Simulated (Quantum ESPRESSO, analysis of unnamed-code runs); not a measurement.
**MgF2 (P4_2/mnm), nudged elastic band: V_F hop (2.8 Å) (q = +1) (Quantum ESPRESSO)**

Aim: the barrier of one jump in MgF2 (P4_2/mnm) at charge +1: V_F hop (2.8 Å). The model is a cell of 72 host atoms with 1 F taken out; F is the atom that moves.

Method: Quantum ESPRESSO plane-wave DFT, PBEsol, GBRV 1.5 PBEsol potentials; nudged elastic band between two relaxed defect structures at fixed charge in a uniform background, in Quantum ESPRESSO 7.5.

Most raw output is cut from this account.

### 1. Starting point

The cell holds 71 atoms: 24 Mg and 47 F. Cell: a = 9.195 Å, b = 9.195 Å, c = 9.131 Å, α = 90.0°, β = 90.0°, γ = 90.0°. It derives from MgF2 (space group P4_2/mnm). Nearest the centre at fractional (0.526, 0.625, 0.583): Mg67 at 1.37 Å, F70 at 1.37 Å, F47 at 2.30 Å, Mg60 at 2.46 Å, F64 at 2.55 Å, F33 at 2.55 Å, Mg61 at 2.56 Å, F32 at 2.72 Å. The cell carries charge +1.

The cell's shortest repeat is 9.1 Å.

### 2. Relaxation of the start point, charge +1

A barrier is counted from a minimum, so both ends are relaxed first. Small random displacements break the symmetry of the ideal sites, so that the defect can distort if it gains by it. The charge of +1 is set by the electron count, and a uniform background keeps the cell neutral.

pw.in

```
&CONTROL
  calculation = 'relax'
  prefix = 'pwscf'
  outdir = './tmp'
  pseudo_dir = './pseudo'
  tprnfor = .true.
  disk_io = 'low'
  nstep = 70
  forc_conv_thr = 0.0012
  etot_conv_thr = 0.0001
/
&SYSTEM
  ibrav = 0
  nat = 71
  ntyp = 2
  ecutwfc = 36
  ecutrho = 288
  nbnd = 288
  occupations = 'fixed'
  tot_charge = 1
  nosym = .true.
/
&ELECTRONS
  conv_thr = 7d-08
  electron_maxstep = 100
  mixing_beta = 0.5
/
&IONS
  ion_dynamics = 'bfgs'
/
ATOMIC_SPECIES
Mg    24.3050 mg_pbesol_v1.4.uspp.F.UPF
F     18.9984 f_pbesol_v1.4.uspp.F.UPF
CELL_PARAMETERS angstrom
   9.1949209707    0.0000000000    0.0000000000
   0.0000000000    9.1949209707    0.0000000000
   0.0000000000    0.0000000000    9.1306547926
ATOMIC_POSITIONS crystal
Mg     0.2500000000    0.2500000000    0.1666666667
Mg     0.0000000000    0.0000000000    0.0000000000
F      0.3485439529    0.3485439529    0.0000000000
F      0.4014560471    0.0985439529    0.1666666667
F      0.1514560471    0.1514560471    0.0000000000
F      0.0985439529    0.4014560471    0.1666666667
Mg     0.2500000000    0.2500000000    0.5000000000
Mg     0.0000000000    0.0000000000    0.3333333333
[... 59 atom lines left out ...]
F      0.8506694156    0.8497622494    0.6688366378
F      0.9014560471    0.5985439529    0.8333333333
F      0.6488728807    0.6527056449    0.6651030704
F      0.5985220262    0.9029402806    0.8304074418
K_POINTS gamma
```

Command:

```
OMP_NUM_THREADS=1 mpirun -n 4 pw.x -in pw.in > pw.out
```

Run time: 7.3 min. Hardware: 4 MPI ranks of Arm Neoverse V1, shared host; peak memory 1.4 GiB; 29 min of CPU time.

Relaxation path:

```
step  energy less that of the first step (eV)
   0                                   0.0000
   1                                  -0.6904
   2                                  -1.0921
   3                                  -1.2611
   4                                  -1.3357
   5                                  -1.3936
   6                                  -1.4273
   7                                  -1.4407
   8                                  -1.4557
   9                                  -1.4671
  10                                  -1.4731
  11                                  -1.4783
  12                                  -1.4813
  13                                  -1.4835
  14                                  -1.4850
  15                                  -1.4862
  16                                  -1.4868
```

The atoms that moved most (Å):

```
atom      dx      dy      dz  length
Mg67   0.132  -0.149   0.168   0.261
Mg61   0.141  -0.112  -0.167   0.245
Mg25  -0.155   0.169  -0.026   0.231
 F47  -0.091   0.112  -0.020   0.146
 F27   0.048  -0.107   0.075   0.139
 F29  -0.090   0.089   0.001   0.127
 F34   0.105  -0.039  -0.051   0.123
 F41   0.045  -0.047  -0.104   0.122
```

Neighbours of F70 at the end:

```
atom  distance (Å)
Mg67         1.942
Mg60         2.007
Mg66         2.049
 F68         2.604
 F47         2.709
 F33         2.730
 F65         2.788
 F71         2.802
 F63         2.844
```

Numbers from this step:

| Property | Result |
| --- | --- |
| highest filled level | 2.233 eV |
| lowest empty level | 8.628 eV |
| r.m.s. move of the farther half of the atoms | 0.04193 Å |
| largest move from the ideal geometry of this structure, a common shift of the far atoms taken out | 0.2344 Å |

The relaxation gained 1.487 eV and ended with a largest force component of 0.029 eV/Å.

### 3. Relaxation of the end point, charge +1

The end point is relaxed in the same cell and settings, so that the two energies compare. Atoms more than 3.2 Å from the middle of the hop start where the first relaxation left them, the nearer ones on or close to their ideal places, with small random displacements.

pw.in

```
&CONTROL
  calculation = 'relax'
  prefix = 'pwscf'
  outdir = './tmp'
  pseudo_dir = './pseudo'
  tprnfor = .true.
  disk_io = 'low'
  nstep = 70
  forc_conv_thr = 0.0012
  etot_conv_thr = 0.0001
/
&SYSTEM
  ibrav = 0
  nat = 71
  ntyp = 2
  ecutwfc = 36
  ecutrho = 288
  nbnd = 288
  occupations = 'fixed'
  tot_charge = 1
  nosym = .true.
/
&ELECTRONS
  conv_thr = 7d-08
  electron_maxstep = 100
  mixing_beta = 0.5
/
&IONS
  ion_dynamics = 'bfgs'
/
ATOMIC_SPECIES
Mg    24.3050 mg_pbesol_v1.4.uspp.F.UPF
F     18.9984 f_pbesol_v1.4.uspp.F.UPF
CELL_PARAMETERS angstrom
   9.1949209707    0.0000000000    0.0000000000
   0.0000000000    9.1949209707    0.0000000000
   0.0000000000    0.0000000000    9.1306547926
ATOMIC_POSITIONS crystal
Mg     0.2488756736    0.2502756757    0.1663275323
Mg     0.0047087916   -0.0048120638   -0.0000974587
[... 12 atom lines left out ...]
F      0.3478523217    0.3493752142    0.6667833743
[... 9 atom lines left out ...]
Mg     0.2502323828    0.7499961400    0.5010699107
[... 6 atom lines left out ...]
F      0.3494365418    0.8486629511    0.6660525345
F      0.4006026836    0.5984925061    0.8340103029
[... 13 atom lines left out ...]
F      0.5976565238    0.4019704898    0.4996360725
[... 5 atom lines left out ...]
F      0.5989577450    0.4013681959    0.8323243640
[... 6 atom lines left out ...]
Mg     0.7496976097    0.7497362367    0.4989820594
Mg     0.4990534702    0.5005207158    0.3332070859
[... 2 atom lines left out ...]
F      0.6510886133    0.6524589135    0.3335397921
F      0.5977804638    0.9008703883    0.5005103889
[... 1 atom line left out ...]
Mg     0.5004279767    0.5009613604    0.6663901393
[... 2 atom lines left out ...]
F      0.4015634492    0.5974847090    0.4997565564
F      0.5977410727    0.9000648279    0.8330915459
K_POINTS gamma
```

The job ended after 7.4 min (4 MPI ranks; peak memory 1.5 GiB; 29 min of CPU time).

The steps of the relaxation:

```
step  energy less that of the first step (eV)
   0                                   0.0000
   1                                  -0.6173
   2                                  -1.0074
   3                                  -1.2262
   4                                  -1.3053
   5                                  -1.3719
   6                                  -1.4198
   7                                  -1.4377
   8                                  -1.4568
   9                                  -1.4729
  10                                  -1.4799
  11                                  -1.4858
  12                                  -1.4901
  13                                  -1.4924
  14                                  -1.4944
  15                                  -1.4956
  16                                  -1.4963
```

The atoms that moved most (Å):

```
atom      dx      dy      dz  length
Mg67  -0.168  -0.175   0.002   0.243
Mg66   0.130   0.129   0.141   0.231
Mg60   0.128   0.132  -0.139   0.231
 F41  -0.040   0.067   0.106   0.132
 F29   0.036  -0.127  -0.002   0.132
 F15  -0.086  -0.094  -0.002   0.127
 F62   0.057   0.051  -0.101   0.126
 F56   0.036   0.055   0.105   0.124
```

Neighbours of F70 at the end:

```
atom  distance (Å)
Mg67         1.950
Mg25         2.003
Mg61         2.021
 F47         2.513
 F32         2.763
 F64         2.767
 F27         2.798
 F34         2.812
  F9         2.845
```

This step gave:

* highest filled level: 2.233 eV
* lowest empty level: 8.626 eV
* r.m.s. move of the farther half of the atoms: 0.04308 Å
* largest move from the ideal geometry of this structure, a common shift of the far atoms taken out: 0.2362 Å

The relaxation gained 1.496 eV and ended with a largest force component of 0.024 eV/Å. The end lies within 1 meV of the start.

### 4. Nudged elastic band, charge +1

3 movable images are laid between the ends by interpolation. Each image feels the true force across the path and a spring force along it. The highest image is set to climb to the top of the path.

This step: Quantum ESPRESSO plane-wave DFT, PBEsol, GBRV 1.5 PBEsol potentials; nudged elastic band between two relaxed defect structures at fixed charge in a uniform background.

neb.in

```
BEGIN
BEGIN_PATH_INPUT
&PATH
  restart_mode = 'from_scratch'
  string_method = 'neb'
  nstep_path = 45
  ds = 1.5
  opt_scheme = 'broyden'
  num_of_images = 5
  k_max = 0.3
  k_min = 0.2
  CI_scheme = 'auto'
  path_thr = 0.06
/
END_PATH_INPUT
BEGIN_ENGINE_INPUT
&CONTROL
  prefix = 'pwscf'
  outdir = './tmp'
  pseudo_dir = './pseudo'
  disk_io = 'low'
/
&SYSTEM
  ibrav = 0
  nat = 71
  ntyp = 2
  ecutwfc = 36
  ecutrho = 288
  nbnd = 288
  occupations = 'fixed'
  tot_charge = 1
  nosym = .true.
/
&ELECTRONS
  conv_thr = 7d-08
  electron_maxstep = 100
  mixing_beta = 0.5
/
ATOMIC_SPECIES
Mg    24.3050 mg_pbesol_v1.4.uspp.F.UPF
F     18.9984 f_pbesol_v1.4.uspp.F.UPF
CELL_PARAMETERS angstrom
   9.1949209707    0.0000000000    0.0000000000
   0.0000000000    9.1949209707    0.0000000000
   0.0000000000    0.0000000000    9.1306547926
BEGIN_POSITIONS
FIRST_IMAGE
ATOMIC_POSITIONS crystal
Mg     0.2486546802    0.2504588984    0.1665517362
Mg     0.0044877983   -0.0046288412    0.0001267452
F      0.3478462555    0.3497431339    0.0001351792
F      0.4000557003    0.0984240782    0.1685054866
F      0.1523012249    0.1500284717    0.0000511756
F      0.0988537711    0.4029111664    0.1676020566
Mg     0.2485692838    0.2493003649    0.5001007011
Mg    -0.0054572260    0.0053154405    0.3319194811
F      0.3485747514    0.3557948221    0.3368390826
F      0.3996766605    0.0976099213    0.5002158688
F      0.1511061025    0.1529525770    0.3331388152
F      0.0960811570    0.3993187489    0.5001448195
Mg     0.2486804832    0.2505360910    0.8336112404
Mg    -0.0054896028    0.0053593980    0.6683644706
F      0.3484262577    0.3560287575    0.6632752339
F      0.4001361229    0.0984973037    0.8316938179
F      0.1510859953    0.1530093525    0.6670871987
F      0.0988827065    0.4029897901    0.8326663050
Mg     0.2518196769    0.7482724151    0.1677270777
Mg    -0.0003501875    0.5009919027    0.0001737152
F      0.3493875224    0.8463576745    0.0002042982
F      0.4039682676    0.5960868622    0.1702230542
F      0.1536754602    0.6507246522    0.0001883210
F      0.1004076161    0.8994612773    0.1719269945
Mg     0.2319855690    0.7681264208    0.5001800186
Mg    -0.0001052016    0.4993316665    0.3337313476
F      0.3532655949    0.8400606890    0.3406363217
F      0.1601489102    0.6465789991    0.3406416613
F      0.0887076478    0.9111688373    0.5001495658
Mg     0.2517115837    0.7482909029    0.8325937264
Mg    -0.0001323491    0.4994004649    0.6665542747
F      0.3534022264    0.8398351008    0.6597608109
F      0.4038057215    0.5960679647    0.8300948732
F      0.1599714789    0.6467726092    0.6597659126
F      0.1004392289    0.8995725404    0.8283553628
Mg     0.7538991399    0.2462164830    0.1639976271
Mg     0.4991123004    0.0003742441    0.0000996242
F      0.8530319160    0.3463555568    0.0000547693
F      0.9029436204    0.0972257604    0.1642168690
F      0.6539394974    0.1467345325    0.0001485602
F      0.6034449792    0.3963495799    0.1553234469
Mg     0.7468117148    0.2531932556    0.5001076341
Mg     0.5007062138    0.0001204836    0.3336709803
F      0.8424345719    0.3526644151    0.3332089471
F      0.8967773488    0.1032510955    0.5000960496
F      0.6474811262    0.1574645682    0.3331511619
F      0.5883193163    0.4115293782    0.5002714944
Mg     0.7537926122    0.2461733114    0.8362555235
Mg     0.5007508995    0.0000960771    0.6665568927
F      0.8423710353    0.3526548417    0.6671086768
F      0.9028456613    0.0971792284    0.8360830077
F      0.6475990687    0.1573299768    0.6670711557
F      0.6032751245    0.3962740959    0.8449455971
Mg     0.7492399619    0.7510560452    0.1666021646
Mg     0.4978188964    0.5019925871    0.0001438134
F      0.8497767016    0.8476042738    0.0002049561
F      0.9015143193    0.5998882028    0.1685524910
F      0.6501087153    0.6519080072    0.0001179909
F      0.5968490430    0.9009133712    0.1676392967
Mg     0.7506590779    0.7513592463    0.5001508444
Mg     0.5137418262    0.4860524757    0.3172929233
F      0.8468019274    0.8488196293    0.3331461272
F      0.9024736079    0.6003621918    0.5001067936
F      0.6440663400    0.6512161777    0.3370093929
F      0.6006366038    0.9037544160    0.5000822721
Mg     0.7492685688    0.7510731213    0.8337167267
Mg     0.5136067241    0.4862479749    0.6830690818
F      0.8468017885    0.8488826334    0.6671498926
F      0.9015090866    0.5999696216    0.8318107594
F      0.6440467044    0.6512222613    0.6633559221
F      0.5969626871    0.9009572844    0.8327039532
INTERMEDIATE_IMAGE
ATOMIC_POSITIONS crystal
Mg     0.2501598081    0.2516568580    0.1665912720
Mg     0.0043921968   -0.0023602242    0.0008192507
[... 69 atom lines left out ...]
INTERMEDIATE_IMAGE
ATOMIC_POSITIONS crystal
Mg     0.2516396430    0.2528215313    0.1666304799
Mg     0.0043062869   -0.0001432645    0.0014958143
[... 69 atom lines left out ...]
INTERMEDIATE_IMAGE
ATOMIC_POSITIONS crystal
Mg     0.2531026879    0.2539828270    0.1666701660
Mg     0.0042373261    0.0020719846    0.0021703993
[... 69 atom lines left out ...]
LAST_IMAGE
ATOMIC_POSITIONS crystal
Mg     0.2546157735    0.2551946883    0.1667133145
Mg     0.0041409183    0.0043525127    0.0028689876
[... 12 atom lines left out ...]
F      0.3385423580    0.3397007136    0.6666274783
[... 9 atom lines left out ...]
Mg     0.2503207408    0.7513543715    0.5003912778
[... 6 atom lines left out ...]
F      0.3463718965    0.8513712572    0.6668345573
F      0.4106190411    0.6039217290    0.8264921621
[... 13 atom lines left out ...]
F      0.6034367377    0.4103889031    0.5069816558
[... 5 atom lines left out ...]
F      0.6032160960    0.4102209645    0.8262763992
[... 6 atom lines left out ...]
Mg     0.7635757490    0.7647159415    0.4838017348
Mg     0.5020366910    0.5022146200    0.3342341458
[... 2 atom lines left out ...]
F      0.6542892159    0.6544618382    0.3367049447
F      0.5986894936    0.8951684802    0.5034964378
[... 1 atom line left out ...]
Mg     0.4821205110    0.4824970886    0.6666842639
[... 2 atom lines left out ...]
F      0.4107828957    0.6042607713    0.5073395510
F      0.5988127943    0.8950489447    0.8300059910
END_POSITIONS
K_POINTS gamma
END_ENGINE_INPUT
END
```

Command:

```
OMP_NUM_THREADS=1 mpirun -n 4 neb.x -ni 2 -inp neb.in > neb.out
```

It took 25 min on 4 MPI ranks; peak memory 2.4 GiB; 1.6 h of CPU time.

Images along the path:

```
image  path (Å)  energy (eV)     F70: x, y, z (Å)
    0     0.000       0.0000  5.922, 5.988, 6.057
    1     0.862       0.4576  5.361, 6.034, 5.550
    2     1.575       0.7127  4.868, 5.960, 5.116
    3     2.228       0.4144  4.354, 5.829, 4.871
    4     3.025       0.0002  3.777, 5.556, 4.632
```

Numbers from this step:

| Property | Result |
| --- | --- |
| barrier forward | 0.7127 eV |
| barrier backward | 0.7125 eV |
| end less start | 2.09e-4 eV |
| hop length | 2.611 Å |

The band met its tolerance of 0.06 eV/Å after 11 iterations, with image 2 on top (the start counts as 0). F70, which moves farthest between the ends, has 3 Mg at 1.94 to 2.05 Å nearest at the start and 1 Mg at 1.89 Å at the top.

### 5. What came out

| Quantity | Value |
| --- | --- |
| barrier forward | 0.71 eV |
| barrier backward | 0.71 eV |
| end less start | 0.00 eV |
| hop length | 2.61 Å |
| band iterations, as the log counts them | 11 |

The top of the band lies 0.71 eV above the start and 0.71 eV above the end. With an assumed prefactor of 1e13 per second it gives one hop a second along this one path at about 280 K; whether such hops link up through the crystal wasn't checked. The order of the top as a saddle was not checked for all atoms, so a bent path could be lower. No image-charge correction is applied; it largely cancels along a path if the charge stays localised alike. Keep in mind: sampling at the zone centre alone can move energies of charged and open-shell states by tenths of an eV or more in cells of this size. The cutoff of 36 Ry is under the 40 Ry advised for these potentials.

[Logs are printed without paths, hosts, clocks, repeated set-up lines and the standing remarks that a program may print on its own settings, such as how far it seeks lower states.]

[Hosts, paths, dates, database ids (printed as entryN), source tags and the programs' standing remarks are cut or masked in the printed files.]
